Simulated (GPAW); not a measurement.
## MnGaGe: which magnetic order is lowest

A self-consistent run ends on one state, which hangs on the start. Several orders of MnGaGe are started in GPAW and their energies compared.

Main program and level: GPAW 26.7.0; PBE; plane waves with GPAW's PAW setups, scalar-relativistic.

## (1) Starting point

Symmetry: P4/nmm, No. 129, tetragonal system. Conventional cell: a = 3.946 Å, b = 3.946 Å, c = 5.911 Å, α = 90.00°, β = 90.00°, γ = 90.00°. Nearest to Mn lie 4 Ge at 2.58 Å and 4 Ga at 2.64 Å and 4 Mn at 2.79 Å. Nearest to Ga lie 5 Ge at 2.50 to 2.79 Å and 4 Mn at 2.64 Å. Nearest to Ge lie 5 Ga at 2.50 to 2.79 Å and 4 Mn at 2.58 Å. Farther neighbours are not listed.

The cell comes from a database of computed structures and need not be the stable phase.

## (2) Order 1, typed as ferro ++

The parallel start comes first: it fits the smallest cell, keeps the most symmetry and shows whether parallel moments form.

order1.py

```python
import json
import numpy as np
from ase import Atoms
from ase.parallel import paropen, parprint
from gpaw import GPAW

atoms = Atoms(['Mn', 'Mn', 'Ga', 'Ga', 'Ge', 'Ge'],
    cell=[[3.945957, 0.0, 0.0],
         [0.0, 3.945957, 0.0],
         [0.0, 0.0, 5.910882]],
    scaled_positions=[[0.0, 0.0, 0.0],
         [0.5, 0.5, 0.0],
         [0.0, 0.5, 0.703773],
         [0.5, 0.0, 0.296227],
         [0.0, 0.5, 0.280947],
         [0.5, 0.0, 0.719053]],
    pbc=True,
    magmoms=[3.5, 3.5, 0.0, 0.0, 0.0, 0.0])
atoms.calc = GPAW(mode={'name': 'pw', 'ecut': 550},
    xc='PBE',
    kpts={'size': (8, 8, 8), 'gamma': True},
    occupations={'name': 'fermi-dirac', 'width': 0.05},
    convergence={'density': 1e-05, 'energy': 1e-05},
    maxiter=200,
    symmetry={'tolerance': 1e-4},
    txt='order1.txt')
e = atoms.get_potential_energy(force_consistent=True)
res = {'free_energy': e, 'energy_sigma0': atoms.get_potential_energy(), 'fermi_energy': atoms.calc.get_fermi_level()}
res['moments'] = atoms.get_magnetic_moments().tolist()
res['total'] = atoms.get_magnetic_moment()
parprint('site moments (muB):', np.round(res['moments'], 3))
parprint(f"total moment: {res['total']:.3f} muB")
parprint(f'free energy: {e:.6f} eV')
atoms.calc.write('order1.gpw')
with paropen('results.json', 'w') as f:
    json.dump(res, f)
```

Started as:

```bash
> OMP_NUM_THREADS=1 mpirun -n 4 gpaw python order1.py > order1.log
```

Log:

```text
site moments (muB): [ 2.114  2.114 -0.032 -0.032 -0.042 -0.042]
total moment: 4.137 muB
free energy: -34.920337 eV

--- order1.txt ---
Input parameters:
  mode=PW(ecut=550),
  convergence={'density': 1e-05, 'energy': 1e-05},
  kpts=MonkhorstPack(size=(8, 8, 8), gamma=True),
  maxiter=200,
  occupations=Occupations(name='fermi-dirac', width=0.05),
  symmetry=Symmetry(tolerance=0.0001),
  xc=XC(name='PBE')

Diagonalizing LCAO Hamiltonian
Converting LCAO to pw mode
   .---------.
  /|         |
 * |         |
 |Ga         |
 | |  Ge     |
 | |         |
 |Ge         |
 | .--Ga-----.
 |/    Mn   /
 Mn--------*

Atoms  # Å, Bohr magnetons
|   | symbol |        x |        y |        z |    initial magnetic moments |
|---|--------|----------|----------|----------|-----------------------------|
| 0 |     Mn | 0.000000 | 0.000000 | 0.000000 | ( 0.0000,  0.0000,  3.5000) |
| 1 |     Mn | 1.972978 | 1.972978 | 0.000000 | ( 0.0000,  0.0000,  3.5000) |
| 2 |     Ga | 0.000000 | 1.972978 | 4.159919 | ( 0.0000,  0.0000,  0.0000) |
| 3 |     Ga | 1.972978 | 0.000000 | 1.750963 | ( 0.0000,  0.0000,  0.0000) |
| 4 |     Ge | 0.000000 | 1.972978 | 1.660645 | ( 0.0000,  0.0000,  0.0000) |
| 5 |     Ge | 1.972978 | 0.000000 | 4.250237 | ( 0.0000,  0.0000,  0.0000) |

Unit cell  # Å
| periodic |        x |        y |        z |  lengths |    angles |
|----------|----------|----------|----------|----------|-----------|
|      yes | 3.945957 | 0.000000 | 0.000000 | 3.945957 | 90.000000 |
|      yes | 0.000000 | 3.945957 | 0.000000 | 3.945957 | 90.000000 |
|      yes | 0.000000 | 0.000000 | 5.910882 | 5.910882 | 90.000000 |

Number of symmetries: 8

BZ-sampling:
  Number of BZ points: 512
  Number of IBZ points: 75

  Monkhorst-Pack size: [8, 8, 8]
  Monkhorst-Pack shift: [0.0625, 0.0625, 0.0625]

K-points  # in reciprocal-cell coordinates
|     |                                coordinates |     weight |
|-----|--------------------------------------------|------------|
|   0 | (  0.00000000,   0.00000000,   0.00000000) | 0.00195312 |
|   1 | (  0.00000000,   0.00000000,   0.12500000) | 0.00390625 |
|   2 | (  0.00000000,   0.00000000,   0.25000000) | 0.00390625 |
|   3 | (  0.00000000,   0.00000000,   0.37500000) | 0.00390625 |
|   4 | (  0.00000000,   0.00000000,   0.50000000) | 0.00195312 |
|   5 | (  0.12500000,   0.00000000,   0.00000000) | 0.00781250 |
|   6 | (  0.12500000,   0.00000000,   0.12500000) | 0.01562500 |
|   7 | (  0.12500000,   0.00000000,   0.25000000) | 0.01562500 |
|   8 | (  0.12500000,   0.00000000,   0.37500000) | 0.01562500 |
|   9 | (  0.12500000,   0.00000000,   0.50000000) | 0.00781250 |
| ... |                                            |            |
|  74 | (  0.50000000,   0.50000000,   0.50000000) | 0.00195312 |

Plane wave coefficients: 2731
Cutoff: 550.0 eV

Spin-components: 2 (collinear spins)
Bands:           35
Projectors:      32
Spin-degeneracy: 1
Datatype:        complex128

Parallelization:
  kpt:    4
  domain: 1
  band:   1

Density:
  Valence electrons: 44.0
  Components: 2
  Grid points: [24 24 32]
  Charge: 0.0  # |e|

Potential:
  Grid points: [24 24 32]

species:
  Mn:
    name:    Manganese
    Z:       25.0
    valence: 15
    core:    10
    charge:  0.0  # [|e|]
    compensation charges:
      type: gauss
      rc: 0.38  # [Å]
      lmax: 2
    cutoffs:
      filter: 2.14  # [Å]
      core: 0.86  # [Å]
    projectors
    | kind |    occ | energy [eV] | rcut [Å] |
    |------|--------|-------------|----------|
    |   3s |  2.000 |     -85.859 |    1.275 |
    |   4s |  2.000 |      -5.106 |    1.275 |
    |   3p |  6.000 |     -54.597 |    1.281 |
    |   4p |  0.000 |      -1.371 |    1.281 |
    |   3d |  5.000 |      -6.771 |    1.138 |
    |    d |        |      20.441 |    1.138 |

    Using partial waves for Mn as LCAO basis

  Ga:
    name:    Gallium
    Z:       31.0
    valence: 3
    core:    28
    charge:  0.0  # [|e|]
    compensation charges:
      type: gauss
      rc: 0.37  # [Å]
      lmax: 2
    cutoffs:
      filter: 2.06  # [Å]
      core: 4.17  # [Å]
    projectors
    | kind |    occ | energy [eV] | rcut [Å] |
    |------|--------|-------------|----------|
    |   4s |  2.000 |      -8.945 |    1.164 |
    |   4p |  1.000 |      -2.580 |    1.164 |
    |    s |        |      18.266 |    1.164 |
    |    p |        |      24.631 |    1.164 |
    |    d |        |       0.000 |    1.164 |

    Using partial waves for Ga as LCAO basis

  Ge:
    name:    Germanium
    Z:       32.0
    valence: 4
    core:    28
    charge:  0.0  # [|e|]
    compensation charges:
      type: gauss
      rc: 0.32  # [Å]
      lmax: 2
    cutoffs:
      filter: 1.77  # [Å]
      core: 3.42  # [Å]
    projectors
    | kind |    occ | energy [eV] | rcut [Å] |
    |------|--------|-------------|----------|
    |   4s |  2.000 |     -11.726 |    1.005 |
    |   4p |  2.000 |      -3.896 |    1.005 |
    |    s |        |      15.485 |    1.005 |
    |    p |        |      23.315 |    1.005 |
    |    d |        |       0.000 |    1.005 |

    Using partial waves for Ge as LCAO basis

Reference energy: -282992.794908  # eV

eigensolver:
  PPCG
  Converge bands: occupied
  niter=2

density mixing:
  MSR1-Mixer
  Pratt-step length: 0.05
  Maximum mixing coefficient: 0.75
  Old densities: 10
  SVD Regularization: 0.005
  Good broyden scale: 1.0
  Trust region scale: 1.0
  Backstep threshold: 4.0
  History deletion threshold: 6.0
  Fourier metric: weight=20.0, sigma=0.015

occupation numbers:
  Fermi-Dirac:
    width: 0.0500  # eV

poisson solver:
  ecut: 4400.0  # eV

xc functional:
  name: PBE with 2 nearest neighbor stencil

convergence criteria:
- Maximum integral of absolute [dens]ity change: 1e-05 electrons / valence electron
- Maximum [total energy] change in last 3 cyles: 1e-05 eV / valence electron
- Maximum integral of absolute [eigenst]ate change: 4e-08 eV^2 / valence electron
maximum number of iterations: 200

SCF iterations
|iter     |      energy | eigst |  dens |  magmom |
|---------|-------------|-------|-------|---------|
|iter:   1|       0s |  -36.027424 | +0.31 |       |  +7.0177|
|iter:   2|       5s |  -35.087058 | -1.52 | -0.87 |  +6.9095|
|iter:   3|      11s |  -34.630344 | -1.74 | -0.97 |  +6.5448|
|iter:   4|      16s |  -34.735478 | -2.48 | -1.15 |  +5.8487|
|iter:   5|      21s |  -34.853893 | -2.38 | -1.35 |  +5.0618|
|iter:   6|      26s |  -35.074674 | -2.31 | -1.75 |  +4.7339|
|iter:   7|      31s |  -34.891998 | -2.40 | -1.44 |  +4.5682|
|iter:   8|      37s |  -34.902493 | -3.32 | -2.01 |  +4.3447|
|iter:   9|      42s |  -34.905941 | -3.66 | -2.27 |  +4.2141|
|iter:  10|      47s |  -34.905877 | -4.09 | -2.60 |  +4.1327|
|iter:  11|      52s |  -34.905926c| -5.47 | -3.23 |  +4.1343|
|iter:  12|      58s |  -34.905946c| -6.05 | -3.61 |  +4.1375|
|iter:  13|      63s |  -34.905945c| -6.61 | -4.06 |  +4.1391|
|iter:  14|      68s |  -34.905941c| -7.55c| -4.41 |  +4.1384|
|iter:  15|      73s |  -34.905935c| -8.10c| -4.46 |  +4.1380|
|iter:  16|      76s |  -34.905931c| -7.87c| -4.98 |  +4.1375|
|iter:  17|      78s |  -34.905931c| -8.36c| -5.42c|  +4.1374|

Converged in 17 steps
Energy contributions relative to reference atoms: (reference = -282992.794908)

Energy contributions:
  Kinetic:          52.879969
  Coulomb:         -42.617619
  Zero:              0.436094
  External:          0.000000
  Xc:              -45.589968
  Entropy:          -0.028813
  Spinorbit:         0.000000
  ----------------------------
  Free energy:     -34.920337
  Extrapolated:    -34.905931

dipole moment: (-31.783141, -31.783141, -26.494263)  # |e|*Ang

Total magnetic moment: (0.000000, 0.000000, 4.137411)

Local magnetic moments
|        x |        y |         z |
|----------|----------|-----------|
| 0.000000 | 0.000000 |  2.114337 |  # Mn   0
| 0.000000 | 0.000000 |  2.114242 |  # Mn   1
| 0.000000 | 0.000000 | -0.032085 |  # Ga   2
| 0.000000 | 0.000000 | -0.032085 |  # Ga   3
| 0.000000 | 0.000000 | -0.041846 |  # Ge   4
| 0.000000 | 0.000000 | -0.041846 |  # Ge   5

Fermi level: 8.702
Eigenvalues  # (at kpt = [0.000, 0.000, 0.000])
| band index |      eig [eV] | occ [0-1] |      eig [eV] | occ [0-1] |
|------------|---------------|-----------|---------------|-----------|
|          0 |       -71.613 |     1.000 |       -69.270 |     1.000 |
|        ... |               |           |               |           |
|         15 |         5.885 |     1.000 |         5.973 |     1.000 |
|         16 |         5.885 |     1.000 |         6.603 |     1.000 |
|         17 |         6.063 |     1.000 |         6.847 |     1.000 |
|         18 |         6.741 |     1.000 |         7.948 |     1.000 |
|         19 |         6.990 |     1.000 |         8.165 |     1.000 |
|         20 |         7.148 |     1.000 |         8.353 |     0.999 |
|         21 |         7.148 |     1.000 |         9.255 |     0.000 |
|         22 |         7.603 |     1.000 |         9.255 |     0.000 |
|         23 |         8.041 |     1.000 |        10.334 |     0.000 |
|         24 |         8.867 |     0.035 |        10.374 |     0.000 |
|         25 |        11.215 |     0.000 |        12.207 |     0.000 |
|         26 |        11.215 |     0.000 |        12.207 |     0.000 |
|         27 |        12.289 |     0.000 |        13.035 |     0.000 |
|         28 |        12.335 |     0.000 |        13.184 |     0.000 |
|         29 |        13.378 |     0.000 |        13.590 |     0.000 |
|        ... |               |           |               |           |
|         34 |        14.945 |     0.000 |        15.037 |     0.000 |

No gap
No difference between direct/indirect transitions
```

It took 89 s on 4 MPI ranks of Arm Neoverse V2, shared host; peak memory 1.1 GiB.

Spin moment in the augmentation sphere by atom:

```
atom  spin moment in the augmentation sphere (μB)
 Mn1                                         2.11
 Mn2                                         2.11
 Ga3                                        -0.03
 Ga4                                        -0.03
 Ge5                                        -0.04
 Ge6                                        -0.04
```

Read from the output:

```
magnetization : 4.137 μB
final state   : ferromagnetic
```

After 17 cycles the largest moment stands at 2.11 μB.

## (3) Run 2 (antiferro +-)

Reversing part of the moments tests the sign of the couplings between them.

order2.py is the script of step 2 with these lines changed:

```diff
@@ -17,3 +17,3 @@
     pbc=True,
-    magmoms=[3.5, 3.5, 0.0, 0.0, 0.0, 0.0])
+    magmoms=[3.5, -3.5, 0.0, 0.0, 0.0, 0.0])
 atoms.calc = GPAW(mode={'name': 'pw', 'ecut': 550},
@@ -25,3 +25,3 @@
     symmetry={'tolerance': 1e-4},
-    txt='order1.txt')
+    txt='order2.txt')
 e = atoms.get_potential_energy(force_consistent=True)
@@ -33,3 +33,3 @@
 parprint(f'free energy: {e:.6f} eV')
-atoms.calc.write('order1.gpw')
+atoms.calc.write('order2.gpw')
 with paropen('results.json', 'w') as f:
```

Started as:

```bash
> OMP_NUM_THREADS=1 mpirun -n 4 gpaw python order2.py > order2.log
```

Log:

```text
site moments (muB): [ 2.507 -2.507 -0.    -0.    -0.    -0.   ]
total moment: -0.000 muB
free energy: -34.706993 eV

--- order2.txt ---
Input parameters:
  mode=PW(ecut=550),
  convergence={'density': 1e-05, 'energy': 1e-05},
  kpts=MonkhorstPack(size=(8, 8, 8), gamma=True),
  maxiter=200,
  occupations=Occupations(name='fermi-dirac', width=0.05),
  symmetry=Symmetry(tolerance=0.0001),
  xc=XC(name='PBE')

Diagonalizing LCAO Hamiltonian
Converting LCAO to pw mode
   .---------.
  /|         |
 * |         |
 |Ga         |
 | |  Ge     |
 | |         |
 |Ge         |
 | .--Ga-----.
 |/    Mn   /
 Mn--------*

Atoms  # Å, Bohr magnetons
|   | symbol |        x |        y |        z |    initial magnetic moments |
|---|--------|----------|----------|----------|-----------------------------|
| 0 |     Mn | 0.000000 | 0.000000 | 0.000000 | ( 0.0000,  0.0000,  3.5000) |
| 1 |     Mn | 1.972978 | 1.972978 | 0.000000 | ( 0.0000,  0.0000, -3.5000) |
| 2 |     Ga | 0.000000 | 1.972978 | 4.159919 | ( 0.0000,  0.0000,  0.0000) |
| 3 |     Ga | 1.972978 | 0.000000 | 1.750963 | ( 0.0000,  0.0000,  0.0000) |
| 4 |     Ge | 0.000000 | 1.972978 | 1.660645 | ( 0.0000,  0.0000,  0.0000) |
| 5 |     Ge | 1.972978 | 0.000000 | 4.250237 | ( 0.0000,  0.0000,  0.0000) |

Unit cell  # Å
| periodic |        x |        y |        z |  lengths |    angles |
|----------|----------|----------|----------|----------|-----------|
|      yes | 3.945957 | 0.000000 | 0.000000 | 3.945957 | 90.000000 |
|      yes | 0.000000 | 3.945957 | 0.000000 | 3.945957 | 90.000000 |
|      yes | 0.000000 | 0.000000 | 5.910882 | 5.910882 | 90.000000 |

Number of symmetries: 8

BZ-sampling:
  Number of BZ points: 512
  Number of IBZ points: 75

  Monkhorst-Pack size: [8, 8, 8]
  Monkhorst-Pack shift: [0.0625, 0.0625, 0.0625]

Plane wave coefficients: 2731
Cutoff: 550.0 eV

Spin-components: 2 (collinear spins)
Bands:           31
Projectors:      32
Spin-degeneracy: 1
Datatype:        complex128

Parallelization:
  kpt:    4
  domain: 1
  band:   1

Density:
  Valence electrons: 44.0
  Components: 2
  Grid points: [24 24 32]
  Charge: 0.0  # |e|

Potential:
  Grid points: [24 24 32]

[... setups left out ...]
Reference energy: -282992.794908  # eV

eigensolver:
  PPCG
  Converge bands: occupied
  niter=2

density mixing:
  MSR1-Mixer
  Pratt-step length: 0.05
  Maximum mixing coefficient: 0.75
  Old densities: 10
  SVD Regularization: 0.005
  Good broyden scale: 1.0
  Trust region scale: 1.0
  Backstep threshold: 4.0
  History deletion threshold: 6.0
  Fourier metric: weight=20.0, sigma=0.015

occupation numbers:
  Fermi-Dirac:
    width: 0.0500  # eV

poisson solver:
  ecut: 4400.0  # eV

xc functional:
  name: PBE with 2 nearest neighbor stencil

convergence criteria:
- Maximum integral of absolute [dens]ity change: 1e-05 electrons / valence electron
- Maximum [total energy] change in last 3 cyles: 1e-05 eV / valence electron
- Maximum integral of absolute [eigenst]ate change: 4e-08 eV^2 / valence electron
maximum number of iterations: 200

SCF iterations
|iter     |      energy | eigst |  dens |  magmom |
|---------|-------------|-------|-------|---------|
|iter:   1|       0s |  -35.966014 | +0.27 |       |  +0.0000|
|iter:   2|       5s |  -35.020740 | -1.26 | -0.90 |  -0.0000|
|iter:   3|      10s |  -34.611611 | -1.44 | -1.03 |  +0.0000|
|iter:   4|      14s |  -34.618164 | -2.42 | -1.22 |  +0.0000|
|iter:   5|      19s |  -34.667800 | -2.63 | -1.47 |  +0.0000|
|iter:   6|      23s |  -34.686167 | -3.13 | -1.85 |  -0.0000|
|iter:   7|      28s |  -34.690698 | -3.76 | -2.27 |  +0.0000|
|iter:   8|      33s |  -34.692408 | -3.77 | -2.54 |  -0.0000|
|iter:   9|      37s |  -34.692533 | -4.77 | -2.83 |  +0.0002|
|iter:  10|      42s |  -34.692537c| -5.04 | -3.13 |  -0.0002|
|iter:  11|      47s |  -34.692492c| -5.55 | -3.15 |  +0.0000|
|iter:  12|      52s |  -34.692494c| -6.52 | -3.84 |  -0.0000|
|iter:  13|      56s |  -34.692494c| -6.95 | -4.24 |  -0.0000|
|iter:  14|      59s |  -34.692494c| -8.08c| -4.94 |  -0.0000|
|iter:  15|      61s |  -34.692494c| -8.43c| -5.38c|  -0.0000|

Converged in 15 steps
Energy contributions relative to reference atoms: (reference = -282992.794908)

Energy contributions:
  Kinetic:          61.307340
  Coulomb:         -49.437319
  Zero:              0.417851
  External:          0.000000
  Xc:              -46.965866
  Entropy:          -0.028999
  Spinorbit:         0.000000
  ----------------------------
  Free energy:     -34.706993
  Extrapolated:    -34.692494

dipole moment: (-31.781244, -31.781244, -26.461841)  # |e|*Ang

Total magnetic moment: (0.000000, 0.000000, -0.000001)

Local magnetic moments
|        x |        y |         z |
|----------|----------|-----------|
| 0.000000 | 0.000000 |  2.507109 |  # Mn   0
| 0.000000 | 0.000000 | -2.507110 |  # Mn   1
| 0.000000 | 0.000000 | -0.000000 |  # Ga   2
| 0.000000 | 0.000000 | -0.000000 |  # Ga   3
| 0.000000 | 0.000000 | -0.000000 |  # Ge   4
| 0.000000 | 0.000000 | -0.000000 |  # Ge   5

Fermi level: 8.588
Eigenvalues  # (at kpt = [0.000, 0.000, 0.000])
| band index |      eig [eV] | occ [0-1] |      eig [eV] | occ [0-1] |
|------------|---------------|-----------|---------------|-----------|
|          0 |       -71.758 |     1.000 |       -71.758 |     1.000 |
|        ... |               |           |               |           |
|         15 |         5.911 |     1.000 |         5.911 |     1.000 |
|         16 |         5.978 |     1.000 |         5.978 |     1.000 |
|         17 |         6.162 |     1.000 |         6.162 |     1.000 |
|         18 |         6.710 |     1.000 |         6.710 |     1.000 |
|         19 |         8.027 |     1.000 |         8.027 |     1.000 |
|         20 |         8.284 |     0.998 |         8.284 |     0.998 |
|         21 |         8.284 |     0.998 |         8.284 |     0.998 |
|         22 |         8.515 |     0.810 |         8.515 |     0.810 |
|         23 |         8.952 |     0.001 |         8.952 |     0.001 |
|         24 |         9.865 |     0.000 |         9.865 |     0.000 |
|         25 |        11.876 |     0.000 |        11.876 |     0.000 |
|         26 |        11.876 |     0.000 |        11.876 |     0.000 |
|         27 |        12.793 |     0.000 |        12.793 |     0.000 |
|         28 |        12.942 |     0.000 |        12.942 |     0.000 |
|         29 |        13.451 |     0.000 |        13.451 |     0.000 |
|         30 |        13.451 |     0.000 |        13.451 |     0.000 |

No gap
No difference between direct/indirect transitions
```

Run time: 70 s. Hardware: 4 MPI ranks; peak memory 1.1 GiB.

Spin moment in the augmentation sphere by atom:

```csv
atom,spin moment in the augmentation sphere (μB)
Mn1,2.51
Mn2,-2.51
Ga3,0.00
Ga4,0.00
Ge5,0.00
Ge6,0.00
```

Numbers from this step:

```
magnetization : 0 μB
final state   : antiferromagnetic
```

It lies 107 meV a seeded atom over the first start, and its largest moment is 2.51 μB against 2.11 μB.

(Part 1 of 2 ends here.)

[Logs and program files are shortened in this print: banners, set-up blocks, solver, clock and traceback lines can be left out without a mark of their own.]

[Logs are printed without paths, hosts, clocks, repeated set-up lines and the standing remarks that a program may print on its own settings, such as how far it seeks lower states.]

[Hosts, paths, dates, database ids (printed as entryN), source tags and the programs' standing remarks are cut or masked in the printed files.]

[Where a cell is said to come from a database of computed structures, the database is the Materials Project.]
